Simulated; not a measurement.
# V_C-V_C in C (Fd-3m), charge 0, part 2 of 2

Wanted: the geometry of V_C-V_C at charge 0 in C (Fd-3m), and the states that it brings. We take a cell of 128 host atoms with 2 C taken out.

Plane-wave PAW DFT, PBEsol; relaxation and single points of a defect supercell.

So far: Starting point; Relaxation, PBEsol.

## Step 3: Single point on the relaxed structure

Level of this step: plane-wave PAW DFT, PBEsol; single point of a neutral defect supercell on the structure relaxed with PBEsol; PAW set soft_1.

The relaxed structure is kept and the sampling changed to a 2×2×2 shifted mesh. This run also reports how far each state near the gap is spread, and the spin density at the nuclei.

The sampling is now a 2×2×2 shifted mesh.

q0_M2.point/input.yaml reads:

```yaml
crystal:
  checkpoint: "../q0_M2.relax.run"
  host: checkpoint
basis:
  ecutwfc: 420
  xc_grid: 2
hamiltonian:
  xc: pbesol
  pseudopotentials: { kind: paw, paw: { folder: soft_1 }, xc_functional: pbe }
kpoints:
  mp_grid: { grid: [2, 2, 2], shift: [0.5, 0.5, 0.5] }
magnetization:
  spin_polarized: true
  initial_magnetization: 2
  spin_locking: { lock_magnetization: hard }
scf:
  occupations: { method: fermi_dirac, width: 0.01 }
  max_iter: 100
output:
  forces: true
  eigenvalues: true
  charged_corrections:
    epsilon: 5.87
    static_epsilon: 5.87
    defect_position: [0.40625, 0.53125, 0.53125]
  eigenstates: { localisation: true }
  populations: true
  efg: {}
  band_densities: [{ bands: [v1, v1] }, { bands: [c1, c1] }]
  write_density: true
  write_potential: true
  volumetric_format: npy
checkpoint:
  read: "../q0_M2.relax.run"
  write: "../q0_M2.point.run"
  compress: false
  write_wavefunctions: false
  write_every: 100000
```

On the command line:

```console
$ dft run input.yaml --threads 4 --pin off --max-ram 15073MiB --backend cpu --events-out ev --progress --plain --runs-dir out
```

Numbers of over 12 decimals in the logs are rounded to 6 here.

The program printed:

```text
[...]
Warning: at least one further symmetry operation maps every atom of the structure, as the run holds it, onto an atom to within 2.66e-5 (fractional), and is not used: no operation is sought that the atoms, as the run holds them, miss by more than 2.00e-5, [...]
crystal.checkpoint: the structure is that of <dir>, a `relax` run, at its step 6: its result, under pbesol at a charge of 0 e; 126 atoms read, 0 with a starting moment; crystal.structure_sha256 for this input is
[...]
Crystal: 126 atoms, lattice volume = 718.100 Å³
Basis set: ecut = 420 eV, 14163 PW (Γ), exchange–correlation on 144×144×144 points (8 copies of the dense FFT grid, shifted against one another)
Bands: 379, of which v1, the nominal top of the filled ones, is band 252 counted from 1 (251 counted from 0)
Symmetry: 1 space group operations
[...]
k-points: 4 of 8 (time reversal used)
[...]
Stability of the state it starts from, as read at its close in the collinear treatment: not read negative (Ritz values of 1 − χ₀K, real part plus size of imaginary part, from 0.40 to 1.2, by its mixing steps under no symmetry); [...]
Starting moments: Σ|m| = 2 μB on 126 of 126 sites; this step starts from the density that it was given
[...]
iter 1 solved again at ethr=5.55e-6 eV; its pass at ethr=3.10e-3 eV (dr2=2.80e-2 eV) is discarded
[...]
SCF iter  10: F=-31070.919006 eV  HF=-31070.919006 eV  |F-HF|=1.23e-9  |Δ(HF+E_count)|=   3.31e-9  Δρ=6.89e-7 (↑6.89e-7 ↓5.36e-7)  dr2=8.15e-9  dr2_m=7.52e-10  M=2.000 μB ∫|m|=2.152 μB  ethr=1.98e-11  ⟨swp⟩=16.2  Hψ=21467  notcnv=0
SCF 1 converged in 10 iterations: F = -31070.919006 eV  dr2 = 8.15e-9
[...]
SCF converged after 10 iterations
[...]
Magnetization: 2.0000 μB (253.0000 up, 251.0000 down)
Absolute magnetization: 2.1552 μB (∫|ρ↑−ρ↓|, with the PAW one-centre terms)
[...]
Per-site moments (μB) at R_I (Å): [(0.000225765, 0.634601), (0.000215855, 0.634537), (0.000621621, 0.634498), [... 123 left out ...]
Free energy (F): -31070.919006 eV
[...]
Internal energy: -31070.914435 eV  (E = F + TS)
E sigma→0 (E₀):  -31070.916721 eV
Entropy (-TS):   -0.004571 eV (-0.036 meV/atom)
Fermi energy:    14.530359 (↑ 14.530359, ↓ 13.779421) eV
[...]
--- Forces (eV/Å), atoms counted from 1 ---
  atom   1  C      0.02753112     0.03631353     0.03546633
  atom   2  C     -0.02788746    -0.03032055    -0.02920868
  [... 43 atoms left out ...]
  atom  46  C     -0.01000916    -0.03208866    -0.02213053
  [... 1 atom left out ...]
  atom  48  C      0.03806750    -0.01898621    -0.02955791
  [... 4 atoms left out ...]
  atom  53  C      0.11133038     0.05398615     0.05327053
  atom  54  C     -0.07710225    -0.03601874     0.19915032
  atom  55  C     -0.03226590    -0.07267730    -0.02540118
  [... 4 atoms left out ...]
  atom  60  C     -0.07848517     0.20232413    -0.03608515
  [... 16 atoms left out ...]
  atom  77  C      0.07695092    -0.19528554     0.03363765
  [... 5 atoms left out ...]
  atom  83  C      0.07648618     0.03533680    -0.19569552
  atom  84  C     -0.12056773    -0.05888420    -0.05774488
  atom  85  C      0.01049479     0.02768226     0.03023039
  [... 41 atoms left out ...]
  max |Σ_I F_I| component: 3.28e-5 eV/Å
--- PAW observables at the nuclei: V_zz in 10²¹ V/m², potentials from the cell's mean, atoms counted from 1 ---
  [... 90 lines on atoms farther from the defect left out ...]
  atom  46  C  V_zz =    +0.542542   η = 0.3715   by run symmetry: allowed
            electrostatic potential = -418.912087 V   contact ρ = 860.065529 e/Å³   contact ρ_s (e/Å³): all electrons +0.026021, valence +0.026095
  [... 2 lines on atoms farther from the defect left out ...]
  atom  48  C  V_zz =    +0.539007   η = 0.4043   by run symmetry: allowed
[...]
atom  53  C  V_zz =    +1.238133   η = 0.1202   by run symmetry: allowed
[...]
atom  54  C  V_zz =    +1.240443   η = 0.1537   by run symmetry: allowed
[...]
atom  55  C  V_zz =    +0.522207   η = 0.3710   by run symmetry: allowed
[...]
atom  60  C  V_zz =    +1.240006   η = 0.1539   by run symmetry: allowed
[...]
atom  77  C  V_zz =    +1.242594   η = 0.1537   by run symmetry: allowed
[...]
atom  83  C  V_zz =    +1.243055   η = 0.1533   by run symmetry: allowed
[...]
atom  84  C  V_zz =    +1.233410   η = 0.1187   by run symmetry: allowed
[...]
atom  85  C  V_zz =    +0.542652   η = 0.3738   by run symmetry: allowed
[...]
--- Band table (eV; the first three rows and the last of 8) ---
[...]
[... further k-points left out ...]
--- Löwdin populations: 126 sites ---
  site symbol       q [e]    m [muB]
     0      C      3.9866     0.0004
     1      C      3.9867     0.0004
  [... 43 atoms left out ...]
    45      C      3.9748    -0.0031
  [... 1 atom left out ...]
    47      C      3.9753    -0.0035
  [... 4 atoms left out ...]
    52      C      4.0316     0.2725
    53      C      4.0304     0.2828
    54      C      3.9750    -0.0033
  [... 4 atoms left out ...]
    59      C      4.0303     0.2832
  [... 16 atoms left out ...]
    76      C      4.0304     0.2816
  [... 5 atoms left out ...]
    82      C      4.0304     0.2816
    83      C      4.0315     0.2752
    84      C      3.9748    -0.0032
  [... 41 atoms left out ...]
  spilling = 0.003491 (of n_electrons = 504.000000)
--- Band densities, each state counted as filled ---
  window                                       electrons  max residual (eV)  cut levels
  bands: [v1, v1]                    1.000000 + 1.000000             2.0e-4           0
  bands: [c1, c1]                    1.000000 + 1.000000             1.8e-4           0
```

It took 3.9 min on 4 threads of Arm Neoverse V2, shared host; peak memory 5.4 GiB; 14 min of CPU time.

Reading the cycles: dr2 is the Hartree energy of the density residual (eV), the measure of convergence; HF is the Harris–Foulkes estimate of the energy, which meets the free energy F at convergence.

Under PBEsol at a 2×2×2 shifted mesh the largest force component on this structure is 0.20 eV/Å, so it isn't at rest in these settings.

States next to the filling edge at the first k-point, on the run's own zero (eigenstates.tsv). The participation number counts the atoms that a state is spread over, of 126; bands count from 0.

| spin | band | energy (eV) | occupation | participation | largest share on | share |
| --- | --- | --- | --- | --- | --- | --- |
| down | 245 | 11.849 | 1.00 | 111.8 | C10 | 0.01 |
| down | 246 | 11.984 | 1.00 | 49.7 | C54 | 0.05 |
| down | 247 | 12.213 | 1.00 | 100.7 | C84 | 0.03 |
| down | 248 | 12.597 | 1.00 | 21.6 | C77 | 0.09 |
| down | 249 | 12.704 | 1.00 | 112.8 | C8 | 0.01 |
| down | 250 | 12.904 | 1.00 | 121.2 | C53 | 0.02 |
| down | 251 | 14.674 | 0.00 | 10.6 | C53 | 0.20 |
| down | 252 | 14.776 | 0.00 | 11.2 | C77 | 0.15 |
| down | 253 | 15.385 | 0.00 | 10.4 | C84 | 0.20 |
| down | 254 | 15.687 | 0.00 | 10.3 | C54 | 0.15 |
| down | 255 | 17.820 | 0.00 | 105.3 | C13 | 0.01 |
| up | 247 | 12.079 | 1.00 | 56.6 | C53 | 0.07 |
| up | 248 | 12.289 | 1.00 | 73.2 | C77 | 0.04 |
| up | 249 | 12.653 | 1.00 | 108.7 | C60 | 0.01 |
| up | 250 | 12.863 | 1.00 | 122.1 | C53 | 0.02 |
| up | 251 | 14.090 | 1.00 | 10.9 | C84 | 0.20 |
| up | 252 | 14.177 | 1.00 | 11.6 | C54 | 0.14 |
| up | 253 | 14.770 | 0.00 | 10.8 | C53 | 0.20 |
| up | 254 | 15.061 | 0.00 | 11.1 | C77 | 0.15 |
| up | 255 | 17.808 | 0.00 | 104.9 | C13 | 0.01 |
| up | 256 | 17.825 | 0.00 | 113.3 | C21 | 0.01 |
| up | 257 | 17.828 | 0.00 | 118.8 | C43 | 0.01 |

Valence electrons by atom (Löwdin), nearest atoms first, with the excess over far atoms of the same element, which can also hold differences between inequivalent host sites (the log counts sites from 0):

| atom | distance from the centre (Å) | electrons | excess |
| --- | --- | --- | --- |
| C54 | 2.02 | 4.030 | 0.044 |
| C53 | 2.02 | 4.032 | 0.046 |
| C84 | 2.02 | 4.032 | 0.045 |
| C60 | 2.02 | 4.030 | 0.044 |
| C77 | 2.02 | 4.030 | 0.044 |
| C83 | 2.03 | 4.030 | 0.044 |
| C85 | 2.60 | 3.975 | -0.011 |
| C48 | 2.60 | 3.975 | -0.011 |

The largest moments in the atoms' spheres: C60 0.12, C54 0.12, C77 0.12, C83 0.12, C84 0.12, C53 0.12 μB.

Isotropic hyperfine couplings from the contact spin densities (Fermi contact term with core polarisation, no dipolar part), the largest:

| atom | isotope | distance from the centre (Å) | contact spin density (e/Å³) | A (MHz) |
| --- | --- | --- | --- | --- |
| C84 | 13C | 2.02 | 0.696 | 58.0 |
| C53 | 13C | 2.02 | 0.694 | 57.8 |
| C60 | 13C | 2.02 | 0.684 | 57.0 |
| C54 | 13C | 2.02 | 0.684 | 57.0 |
| C77 | 13C | 2.02 | 0.683 | 56.9 |
| C83 | 13C | 2.03 | 0.683 | 56.9 |
| C116 | 13C | 4.43 | 0.0986 | 8.2 |
| C21 | 13C | 4.43 | 0.0980 | 8.2 |
| C35 | 13C | 4.05 | 0.0919 | 7.7 |
| C41 | 13C | 4.05 | 0.0918 | 7.6 |

Spin density in the ac plane at fractional y = 0.531, through the centre, with atoms of C within 0.45 Å of it.

Ten even steps from '_' (-0.01 e/Å³) to '@' (0.27 e/Å³), each cell a mean:
```
______________..________________________________________
..______________________________________________________
________________________________________________________
__________..____________________________________________
__________....________________..________________________
__________..::::________________________________________
__________::##@@==..____________________________________
____________--**++::____________________________________
______________......______....__....____________________
__________....____________..==++::..____________________
__________::==--..________..--%%%%..____________________
..________..**@@==..________..--++--____________________
__________..::++++::____________....____________________
____________..__....______......________________________
__________________________..==**==..____________________
____________________________--@@@@--____________________
______________________________..::..____________________
______________..________________....____________________
__________________________________..____________________
________________________________________________________
________________________________________________________
________________________________________________________
________________________________________________________
________________________________________________________
```
Columns run along a (10.1 Å), rows up along c (10.1 Å). Atoms in or near the plane, at fractional coordinates: C at (0.00, 0.00), C at (0.06, 0.06), C at (0.00, 0.25), C at (0.06, 0.31), C at (0.00, 0.50), C at (0.06, 0.56), C at (0.00, 0.75), C at (0.06, 0.81), C at (0.25, 0.00), C at (0.31, 0.06), C at (0.25, 0.25), C at (0.31, 0.31), C at (0.25, 0.50), C at (0.25, 0.76) and more.

Valence density in the ac plane at fractional y = 0.531, through the centre, with atoms of C within 0.45 Å of it. It is the smooth field of the valence electrons, not physical close to the nuclei.

Ten even steps from '_' (0.0 e/Å³) to '@' (1.8 e/Å³), each cell a mean:
```
@@##==::::++%%@@##==::--++%%@@##==::--++%%@@##==::--++%%
%%##--..__..==%%##--..__..++%%##--..__..==%%##--..__..==
**%%++::....::**%%++::__..::**@@**::....::**@@**::....::
**@@@@**==----**@@%%**--::--**@@@@**--::--**@@@@**--::--
##@@@@@@%%####%%@@@@@@##****##@@@@@@##****##@@@@@@##****
@@%%##**##@@@@@@%%##**##@@@@@@%%****##@@@@@@%%##**##@@@@
@@##==::--++##%%**--::--++%%@@##==::--++%%@@##==::--++%%
%%##--..__..::==--::..__..++@@%%==......==%%##--..__..==
**@@**::______....________::**@@##--....::**@@**::....::
**@@@@**--....____________..==%%@@##==::--**@@@@**--::--
##@@@@@@%%**==::..__________::++%%@@%%##**##@@@@@@##****
@@%%**##%%@@%%**--____________::==**##@@@@@@%%****##@@@@
@@##==::--**%%@@++..____________....--++%%@@##--::--++%%
%%##--....::++@@##--..______....______::++%%##--......==
**@@**::....--##@@**::____..------..__..::**@@**::....::
**@@@@**--::--**@@@@**--::--++####++--::--**@@@@**--::--
##@@@@@@%%****##@@@@@@%%****%%@@@@@@%%##**##@@@@@@##****
@@%%##**##@@@@@@%%****##@@@@@@@@####%%@@@@@@%%****##@@@@
@@##==::--++%%@@##==::::++%%@@##==----**%%@@##--::--++%%
%%##--..__..++%%##--..__..==%%##--....::==%%##--..__..==
**%%**::....::**%%**::....::**%%**::....::**%%++::....::
**@@@@**--::--**@@@@**--::--**@@@@**--::--**@@%%**--::--
##@@@@@@##****##@@@@@@##****##@@@@@@##****##@@@@@@%%****
@@%%##**##@@@@@@%%##**##@@@@@@%%##**##@@@@@@%%##**##@@@@
```
Columns run along a (10.1 Å), rows up along c (10.1 Å). Atoms in or near the plane, at fractional coordinates: C at (0.00, 0.00), C at (0.06, 0.06), C at (0.00, 0.25), C at (0.06, 0.31), C at (0.00, 0.50), C at (0.06, 0.56), C at (0.00, 0.75), C at (0.06, 0.81), C at (0.25, 0.00), C at (0.31, 0.06), C at (0.25, 0.25), C at (0.31, 0.31), C at (0.25, 0.50), C at (0.25, 0.76) and more.

Electrostatic potential energy in the ac plane at fractional y = 0.531, through the centre, with atoms of C within 0.45 Å of it. With pseudopotentials it is smooth inside the atoms' cores, unlike the true potential.

Ten even steps from '_' (-40 eV) to '@' (18 eV), each cell a mean:
```
__==%%%%%%**..__--%%%%%%**..__--%%%%%%**..__--%%%%%%**..
++++%%@@@@%%##++++%%@@@@%%##++++%%@@@@%%##==++%%@@@@%%##
**++**%%@@@@%%**++**%%@@@@%%**++**%%@@@@%%**++**%%@@@@%%
++....++%%%%%%++....++%%%%%%++..__++%%%%%%++....++%%%%%%
**--__::**====++::__::****++**--__::****++**--__::****++
::++++++**--__::++++==**--__::++++++**--__::++++++**==__
__==##%%%%##::..++%%%%%%**..__==%%%%%%**..__==%%%%%%**..
==++%%@@@@@@%%**##@@@@@@%%##==++%%@@@@%%##==++%%@@@@%%##
**++**%%@@@@@@@@@@@@@@@@@@%%##==++%%@@@@%%**==**%%@@@@%%
++..__++%%@@@@@@@@@@@@@@@@@@**::__==%%%%%%++..__++%%%%%%
**--__::******%%@@@@@@@@@@@@%%++..::**++++**--__::****++
::++++++**--..--%%@@@@@@@@@@@@@@**++**--__::**++++**--__
__==##%%%%++....++@@@@@@@@@@@@@@@@@@%%**..__==%%%%%%**..
==++%%@@@@%%**==**%%@@@@@@@@@@@@@@@@@@%%##==++%%@@@@%%##
**++**%%@@@@%%**==**%%@@@@@@%%####@@@@@@%%**==**%%@@@@%%
++....++%%%%%%++..__==%%%%%%**::..**%%%%%%++__..++%%%%%%
**--__::**++++**--__::**++++**--__::**++++**--__::**++++
::++++++**--__::++++++##--__..++====**--__..++++++**--__
__==##%%%%**..__==%%%%%%**::__--##%%%%**..__==%%%%%%**..
==++%%@@@@%%##==++%%@@@@%%##++++%%@@@@%%##++++%%@@@@%%##
**++**%%@@@@%%**++**%%@@@@%%**++**%%@@@@%%**++**%%@@@@%%
++....++%%%%%%++....++%%%%%%++....++%%%%%%++....++%%%%%%
**--__::**++++**--__::**++++**--__::****++**--__::**++++
..++++++**--__::++++++**--__::++++++**--__..++++++**--__
```
Columns run along a (10.1 Å; values clipped at the 3rd and 97th percentile), rows up along c (10.1 Å). Atoms in or near the plane, at fractional coordinates: C at (0.00, 0.00), C at (0.06, 0.06), C at (0.00, 0.25), C at (0.06, 0.31), C at (0.00, 0.50), C at (0.06, 0.56), C at (0.00, 0.75), C at (0.06, 0.81), C at (0.25, 0.00), C at (0.31, 0.06), C at (0.25, 0.25), C at (0.31, 0.31), C at (0.25, 0.50), C at (0.25, 0.76) and more.

## Step 4: Results

| Quantity | Value |
| --- | --- |
| charge | 0 |
| total moment | 2.00 μB, locked in the input |
| energy gained in the first finished relaxation of this state as set up | 7.26 eV, from the randomly displaced start |
| largest displacement from the ideal sites | 0.09 Å |
| atoms nearest to the centre | C 2.02, C 2.02, C 2.02, C 2.02, C 2.02, C 2.03 Å |
| states at the filling edge | filled in part |

**Reading.** At charge 0 the cell relaxes by 7.26 eV from its start (a figure that depends in part on that start) in its first finished relaxation; after the last one (PBEsol) atoms stand up to 0.09 Å from the ideal sites. place-levels (PBEsol) holds charge 0 at 2 μB (lowest) and 0 μB (0.14 eV over the lowest), and puts (+1/0) at 0.68 eV and (0/−1) at 1.83 eV above the valence top, with a gap of 4.02 eV. The energy fell by 7.259 eV from the randomly displaced start; against the sites as typed, C60 ends farthest off, by 0.09 Å, once the mean shift is taken out. Under PBEsol at a 2×2×2 shifted mesh, some levels at the filling edge are filled in part, under a smearing of 0.01 eV. Limits: PBEsol makes the gap too small and tends to spread out bound carriers; force components of up to 0.20 eV/Å remain in a run at the final settings.

[Logs are printed without paths, hosts, clocks, repeated set-up lines and the standing remarks that a program may print on its own settings, such as how far it seeks lower states.]

[Hosts, paths, dates, database ids (printed as entryN), source tags and the programs' standing remarks are cut or masked in the printed files.]

[A defect's name tells the site on which it was built; relaxed atoms can leave that site.]

[For some hosts the program warned that the k-mesh of the response run may be too coarse for force constants and the static dielectric constant; such warnings are not shown here.]
